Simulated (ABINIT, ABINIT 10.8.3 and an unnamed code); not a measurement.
# F (C2/c): one GW calculation in two programs

Wanted: a cross-check of GW on F (C2/c) between programs and kinds of potentials.

Main program and level: ABINIT 10.8.3 and the unnamed code; LDA and many-body steps on it, plane waves.

**1. The starting structure**

It takes space group C2/c (No. 15, monoclinic). The conventional cell has a = 5.113 Å, b = 3.168 Å, c = 6.622 Å, α = 90.00°, β = 94.87°, γ = 90.00°. F has 1 F at 1.41 Å nearest.

The cell and positions are those that the Materials Project relaxed with its own functionals (PBE, PBE+U or r2SCAN), kept fixed.

**2. Empty states on the mesh, 4×4×2 mesh, 108 bands**

This step: ABINIT 10.8.3; DFT, LDA, plane waves, norm-conserving pseudopotentials.

The sums over transitions need many empty states on a uniform mesh; this step solves for them.

Contents of run.abi:

```
acell 3*1.0 Angstrom
rprim 
  2.556322424600 -1.584027248600 -0.000000000000
  2.556322424600 1.584027248600 -0.000000000000
  -0.562110604000 -0.000000000000 6.597708898900
ntypat 1
znucl 9
natom 4
typat 1 1 1 1
xred 
  0.595832880000 0.915335970000 0.597955500000
  0.084664030000 0.404167120000 0.902044500000
  0.404167120000 0.084664030000 0.402044500000
  0.915335970000 0.595832880000 0.097955500000
pp_dirpath "pseudos"
pseudos "F.upf"
ecut 36
ngkpt 4 4 2
nshiftk 1
shiftk 0 0 0
kptopt 1
chksymbreak 0
irdden 1
istwfk *1
nband 108
prtvol 0
optdriver 6
gwr_task "HDIAGO"
paral_kgb 0
occopt 1
indata_prefix "in"
outdata_prefix "out"
tmpdata_prefix "tmp"
```

Started as:

```bash
> OMP_NUM_THREADS=1 mpirun -n 4 abinit run.abi > log
```

What it wrote:

```text
.Version 10.8.3 of ABINIT. v10.8.2 released Aug 2026.

 Symmetries : space group C2/c (# 15); Bravais mC (1-face-center monocl.)
[... echo of the input left out ...]
== DATASET  1 ==================================================================
-   mpi_nproc: 4, omp_nthreads: 1 (-1 if OMP is not activated)

--- !DatasetInfo
iteration_state: {dtset: 1, }
dimensions: {natom: 4, nkpt: 14, mband: 108, nsppol: 1, nspinor: 1, nspden: 1, mpw: 3742, }
cutoff_energies: {ecut:  36.0, pawecutdg:  -1.0, }
[...]
Direct band gap semiconductor
 Fundamental gap:     2.348 (eV)
   VBM:    -4.080 (eV) at k: [ 0.0000E+00,  0.0000E+00,  0.0000E+00]
   CBM:    -1.732 (eV) at k: [ 0.0000E+00,  0.0000E+00,  0.0000E+00]
 Direct gap:         2.348 (eV) at k: [ 0.0000E+00,  0.0000E+00,  0.0000E+00]

== END DATASET(S) ==============================================================
================================================================================

 -outvars: echo values of variables after computation  --------
           etotal      0.0000000000E+00
            nband         108
             nkpt          14
          spgroup          15
 [... the other variables as echoed above ...]

 Calculation completed.
```

Wall time 3.4 min (4 MPI ranks of Arm Neoverse N1, shared host); peak memory 3.2 GiB; 14 min of CPU time.

Numbers from this step:

| Quantity | Value |
| --- | --- |
| gap | 2.348 eV |
| k of the valence top | 0, 0, 0 |
| k of the conduction bottom | 0, 0, 0 |
| least direct gap | 2.348 eV |
| k points computed | 14 |
| lowest point of the top converged band, above the valence top | 77.6368 eV |

On this mesh the gap is 2.348 eV.

The density comes from a self-consistent run that is not shown.

**3. Screening, 4×4×2 mesh, 49 bands, screening to 114.3 eV**

The RPA dielectric matrix is built and inverted for each q.

This step: RPA screening on LDA, plane waves, norm-conserving pseudopotentials.

run.abi, as its differences from that of step 2:

```diff
@@ -22,10 +22,11 @@
 chksymbreak 0
-irdden 1
 istwfk *1
-nband 108
-prtvol 0
-optdriver 6
-gwr_task "HDIAGO"
-paral_kgb 0
 occopt 1
+irdwfk 1
+optdriver 3
+nband 49
+ecuteps 4.2
+inclvkb 2
+awtr 1
+symchi 1
 indata_prefix "in"
```

What it wrote:

```text
.Version 10.8.3 of ABINIT. v10.8.2 released Aug 2026.

 Symmetries : space group C2/c (# 15); Bravais mC (1-face-center monocl.)
[... echo of the input left out ...]
== DATASET  1 ==================================================================
-   mpi_nproc: 4, omp_nthreads: 1 (-1 if OMP is not activated)

--- !DatasetInfo
iteration_state: {dtset: 1, }
dimensions: {natom: 4, nkpt: 14, mband: 49, nsppol: 1, nspinor: 1, nspden: 1, mpw: 3742, }
cutoff_energies: {ecut:  36.0, pawecutdg:  -1.0, }
electrons: {nelect:   2.80000000E+01, charge:   0.00000000E+00, occopt:   1.00000000E+00, tsmear:   1.00000000E-02, }

 SCREENING: Calculation of the susceptibility and dielectric matrices

 Based on a program developped by R.W. Godby, V. Olevano, G. Onida, and L. Reining.
 Incorporated in ABINIT by V. Olevano, G.-M. Rignanese, and M. Torrent.
.Using double precision arithmetic ; gwpc =  8

[... cell and pseudopotentials left out ...]
--------------------------------------------------------------------------------

 ==== K-mesh for the wavefunctions ====
 Number of points in the irreducible wedge :    14
[... list of points left out ...]
 Together with  4 symmetry operations and time-reversal symmetry
 yields    32 points in the full Brillouin Zone.

 ==== Q-mesh for the screening function ====
 Number of points in the irreducible wedge :    14
[... list of points left out ...]
 Together with  4 symmetry operations and time-reversal symmetry
 yields    32 points in the full Brillouin Zone.

 setmesh: FFT mesh size selected  =    24x   24x   48
          total number of points  =        27648

 vcoul_init : cutoff-mode = AUXILIARY_FUNCTION
 q-points for optical limit:   1
     1)      0.000010    0.000020    0.000030

- screening: taking advantage of time-reversal symmetry
- Maximum band index for partially occupied states nbvw = 14
- Remaining bands to be divided among processors   nbcw = 35
- Number of bands treated by each node ~8

 Number of electrons calculated from density =   28.0000; Expected =   28.0000
 average of density, n =  0.077653
 r_s =    1.4541
 omega_plasma =   26.8804 [eV]

 calculating chi0 at frequencies [eV] :
  1    0.000000E+00    0.000000E+00
  2    0.000000E+00    2.688039E+01

--------------------------------------------------------------------------------
  q-point number  1        q = ( 0.000000, 0.000000, 0.000000) [r.l.u.]
--------------------------------------------------------------------------------
[... chi0 elements left out ...]
 For q-point:  0.000010 0.000020 0.000030
  dielectric constant =   2.0594
  dielectric constant without local fields =   2.3471

  Average fulfillment of the sum rule on Im[epsilon] for q-point    1 :     36.56  [%]
[... wings left out ...]
  q-point number  2        q = ( 0.250000, 0.000000, 0.000000) [r.l.u.]
--------------------------------------------------------------------------------
[... chi0 elements left out ...]
  Average fulfillment of the sum rule on Im[epsilon] for q-point    2 :     40.13  [%]

 [... 12 further q-points ...]
```

It took 38 s on 4 MPI ranks; peak memory 0.92 GiB; 2.5 min of CPU time.

Numbers from this step:

| Item | Value |
| --- | --- |
| ε∞ with local fields, on this mesh, along the program's q direction | 2.059 |
| the same without local fields | 2.347 |
| plasma frequency | 26.88 eV |
| plane waves in the screening matrix | 155 |

Local fields lower ε∞ by 12 %. On a Γ-centred mesh this coarse the value itself is usually too large, while a short band sum pulls it down.

**4. ABINIT, norm-conserving, Godby-Needs plasmon pole**

The self-energy is evaluated for the states that the input lists, and the levels follow from it, in one-shot runs by the linearised quasiparticle equation.

This step: G0W0 on LDA, plane waves, norm-conserving pseudopotentials.

run.abi, as its differences from that of step 3:

```diff
@@ -25,8 +25,15 @@
 irdwfk 1
-optdriver 3
+optdriver 4
 nband 49
+gwcalctyp 0
+ecutsigx 36
+symsigma 1
+nkptgw 1
+kptgw 
+  0.0000000000 0.0000000000 0.0000000000
+bdgw 
+  13 16
 ecuteps 4.2
-inclvkb 2
-awtr 1
-symchi 1
+irdscr 1
+ppmodel 1
 indata_prefix "in"
```

What it wrote:

```text
.Version 10.8.3 of ABINIT. v10.8.2 released Aug 2026.

 Symmetries : space group C2/c (# 15); Bravais mC (1-face-center monocl.)
[... echo of the input left out ...]
== DATASET  1 ==================================================================
-   mpi_nproc: 4, omp_nthreads: 1 (-1 if OMP is not activated)

--- !DatasetInfo
iteration_state: {dtset: 1, }
dimensions: {natom: 4, nkpt: 14, mband: 49, nsppol: 1, nspinor: 1, nspden: 1, mpw: 3742, }
cutoff_energies: {ecut:  36.0, pawecutdg:  -1.0, }
electrons: {nelect:   2.80000000E+01, charge:   0.00000000E+00, occopt:   1.00000000E+00, tsmear:   1.00000000E-02, }

 SIGMA: Calculation of the GW corrections

 Based on a program developped by R.W. Godby, V. Olevano, G. Onida, and L. Reining.
 Incorporated in ABINIT by V. Olevano, G.-M. Rignanese, and M. Torrent.
.Using double precision arithmetic ; gwpc =  8

[... cell and pseudopotentials left out ...]
--------------------------------------------------------------------------------

 ==== K-mesh for the wavefunctions ====
 Number of points in the irreducible wedge :    14
[... list of points left out ...]
 Together with  4 symmetry operations and time-reversal symmetry
 yields    32 points in the full Brillouin Zone.

 ==== Q-mesh for screening function ====
 Number of points in the irreducible wedge :    14
[... list of points left out ...]
 Together with  4 symmetry operations and time-reversal symmetry
 yields    32 points in the full Brillouin Zone.

 vcoul_init : cutoff-mode = AUXILIARY_FUNCTION
 q-points for optical limit:   1
     1)      0.000010    0.000020    0.000030
 setmesh: FFT mesh size selected  =    32x   32x   72
          total number of points  =        73728

 Number of electrons calculated from density =   28.0000; Expected =   28.0000
 average of density, n =  0.077653
 r_s =    1.4541
 omega_plasma =   26.8804 [eV]

 === KS Band Gaps ===
  >>>> For spin  1
   Minimum direct gap =   2.3481 [eV], located at k-point      :   0.0000  0.0000  0.0000
   Fundamental gap    =   2.3481 [eV], Top of valence bands at :   0.0000  0.0000  0.0000
                                       Bottom of conduction at :   0.0000  0.0000  0.0000
 SIGMA fundamental parameters:
 PLASMON POLE MODEL  1
 number of plane-waves for SigmaX                 3701
 number of plane-waves for SigmaC and W            155
 number of plane-waves for wavefunctions          3701
 number of bands                                    49
 number of independent spin polarizations            1
 number of spinorial components                      1
 number of k-points in IBZ                          14
 number of q-points in IBZ                          14
 number of symmetry operations                       4
 number of k-points in BZ                           32
 number of q-points in BZ                           32
 number of frequencies for dSigma/dE                 9
 frequency step for dSigma/dE [eV]                0.25
 number of omega for Sigma on real axis              0
 max omega for Sigma on real axis  [eV]           0.00
 zcut for avoiding poles [eV]                     0.10

 EPSILON^-1 parameters (SCR file):
 dimension of the eps^-1 matrix on file            155
 dimension of the eps^-1 matrix used               155
 number of plane-waves for wavefunctions          3701
 number of bands                                    49
 number of q-points in IBZ                          14
 number of frequencies                               2
 number of real frequencies                          1
 number of imag frequencies                          1

 matrix elements of self-energy operator (all in [eV])

 Perturbative Calculation

--- !SelfEnergy_ee
iteration_state: {dtset: 1, }
kpoint     : [   0.000,    0.000,    0.000, ]
spin       : 1
KS_gap     :    2.348
QP_gap     :    8.274
Delta_QP_KS:    5.926
data: !SigmaeeData |
     Band     E0 <VxcDFT>   SigX SigC(E0)      Z dSigC/dE  Sig(E)    E-E0       E
       13  -4.139 -23.575 -32.236   5.727   0.794  -0.260 -25.904  -2.329  -6.468
       14  -4.080 -23.618 -32.282   5.725   0.794  -0.259 -25.953  -2.334  -6.415
       15  -1.732 -22.265 -15.379  -2.430   0.806  -0.241 -18.673   3.591   1.859
       16  -0.609 -24.172 -16.310  -2.840   0.788  -0.269 -20.214   3.958   3.349

== END DATASET(S) ==============================================================
================================================================================

 -outvars: echo values of variables after computation  --------
           etotal      0.0000000000E+00
            nband          49
             nkpt          14
          spgroup          15
 [... the other variables as echoed above ...]

 Calculation completed.
```

Wall time 4.3 s (4 MPI ranks); peak memory 0.61 GiB; 17 s of CPU time.

Numbers from this step:

```yaml
g0w0_gap_on_the_points_computed: 8.274 eV
starting_gap_on_the_mesh: 2.348 eV
k_of_the_valence_top: 0, 0, 0
k_of_the_conduction_bottom: 0, 0, 0
z_at_the_valence_top: 0.794
z_at_the_conduction_bottom: 0.806
least_direct_g0w0_gap_on_the_computed_points: 8.274 eV
```

The gap on the mesh goes from 2.35 eV to 8.27 eV, a correction of +5.93 eV.

**5. Screening, 4×4×2 mesh, 49 bands, screening to 114.3 eV**

This step: RPA screening on LDA, plane waves, norm-conserving pseudopotentials.

run.abi, as its differences from that of step 4:

```diff
@@ -25,15 +25,14 @@
 irdwfk 1
-optdriver 4
+optdriver 3
 nband 49
-gwcalctyp 0
-ecutsigx 36
-symsigma 1
-nkptgw 1
-kptgw 
-  0.0000000000 0.0000000000 0.0000000000
-bdgw 
-  13 16
 ecuteps 4.2
-irdscr 1
-ppmodel 1
+inclvkb 2
+awtr 1
+symchi 1
+gwcalctyp 2
+nfreqre 16
+freqremax 40 eV
+nfreqim 8
+spmeth 1
+nomegasf 120
 indata_prefix "in"
```

What it wrote:

```text
.Version 10.8.3 of ABINIT. v10.8.2 released Aug 2026.

 Symmetries : space group C2/c (# 15); Bravais mC (1-face-center monocl.)
[... echo of the input left out ...]
== DATASET  1 ==================================================================
-   mpi_nproc: 4, omp_nthreads: 1 (-1 if OMP is not activated)

--- !DatasetInfo
iteration_state: {dtset: 1, }
dimensions: {natom: 4, nkpt: 14, mband: 49, nsppol: 1, nspinor: 1, nspden: 1, mpw: 3742, }
cutoff_energies: {ecut:  36.0, pawecutdg:  -1.0, }
electrons: {nelect:   2.80000000E+01, charge:   0.00000000E+00, occopt:   1.00000000E+00, tsmear:   1.00000000E-02, }

 SCREENING: Calculation of the susceptibility and dielectric matrices

 Based on a program developped by R.W. Godby, V. Olevano, G. Onida, and L. Reining.
 Incorporated in ABINIT by V. Olevano, G.-M. Rignanese, and M. Torrent.
.Using double precision arithmetic ; gwpc =  8

[... cell and pseudopotentials left out ...]
--------------------------------------------------------------------------------

 ==== K-mesh for the wavefunctions ====
 Number of points in the irreducible wedge :    14
[... list of points left out ...]
 Together with  4 symmetry operations and time-reversal symmetry
 yields    32 points in the full Brillouin Zone.

 ==== Q-mesh for the screening function ====
 Number of points in the irreducible wedge :    14
[... list of points left out ...]
 Together with  4 symmetry operations and time-reversal symmetry
 yields    32 points in the full Brillouin Zone.

 setmesh: FFT mesh size selected  =    24x   24x   48
          total number of points  =        27648

 vcoul_init : cutoff-mode = AUXILIARY_FUNCTION
 q-points for optical limit:   1
     1)      0.000010    0.000020    0.000030

- screening: taking advantage of time-reversal symmetry
- Maximum band index for partially occupied states nbvw = 14
- Remaining bands to be divided among processors   nbcw = 35
- Number of bands treated by each node ~8

 Number of electrons calculated from density =   28.0000; Expected =   28.0000
 average of density, n =  0.077653
 r_s =    1.4541
 omega_plasma =   26.8804 [eV]

 calculating chi0 at frequencies [eV] :
  1    0.000000E+00    0.000000E+00
  2    2.666667E+00    0.000000E+00
  3    5.333333E+00    0.000000E+00
[...]
23    0.000000E+00    6.845968E+01
 24    0.000000E+00    9.639197E+01

--------------------------------------------------------------------------------
  q-point number  1        q = ( 0.000000, 0.000000, 0.000000) [r.l.u.]
--------------------------------------------------------------------------------
[... chi0 elements left out ...]
  [... further frequencies ...]

 No. of calculated frequencies >  15, stop printing
 For q-point:  0.000010 0.000020 0.000030
  dielectric constant =   2.0642
  dielectric constant without local fields =   2.3524

  Average fulfillment of the sum rule on Im[epsilon] for q-point    1 :     36.56  [%]
[... wings left out ...]
  q-point number  2        q = ( 0.250000, 0.000000, 0.000000) [r.l.u.]
--------------------------------------------------------------------------------
[... chi0 elements left out ...]
  [... further frequencies ...]

 No. of calculated frequencies >  15, stop printing
  Average fulfillment of the sum rule on Im[epsilon] for q-point    2 :     40.13  [%]

 [... 12 further q-points ...]
```

Wall time 46 s (4 MPI ranks); peak memory 1.1 GiB; 3.1 min of CPU time.

This step gave:

- ε∞ with local fields, on this mesh, along the program's q direction: 2.064
- the same without local fields: 2.352
- plasma frequency: 26.88 eV
- plane waves in the screening matrix: 155

(Part 1 of 2 ends here.)

[Paths, hosts, dates, memory and timing lines, banners, echoed tables and standing remarks are left out of the program output.]

[Logs are printed without paths, hosts, clocks, repeated set-up lines and the standing remarks that a program may print on its own settings, such as how far it seeks lower states.]

[Runs of the session that timed out or met a known fault of the program may be left out.]

[Hosts, paths, dates, database ids (printed as entryN), source tags and the programs' standing remarks are cut or masked in the printed files.]

[G0W0 gaps are taken among the corrected bands and points alone; a level outside them can change the order at an edge.]

[Where the unnamed code stands beside ABINIT at settings called matched, ABINIT's density can come from a denser mesh and the files from another edition; pairs whose starting gaps differed by over 0.03 eV were left out, so agreement reads better than it is.]
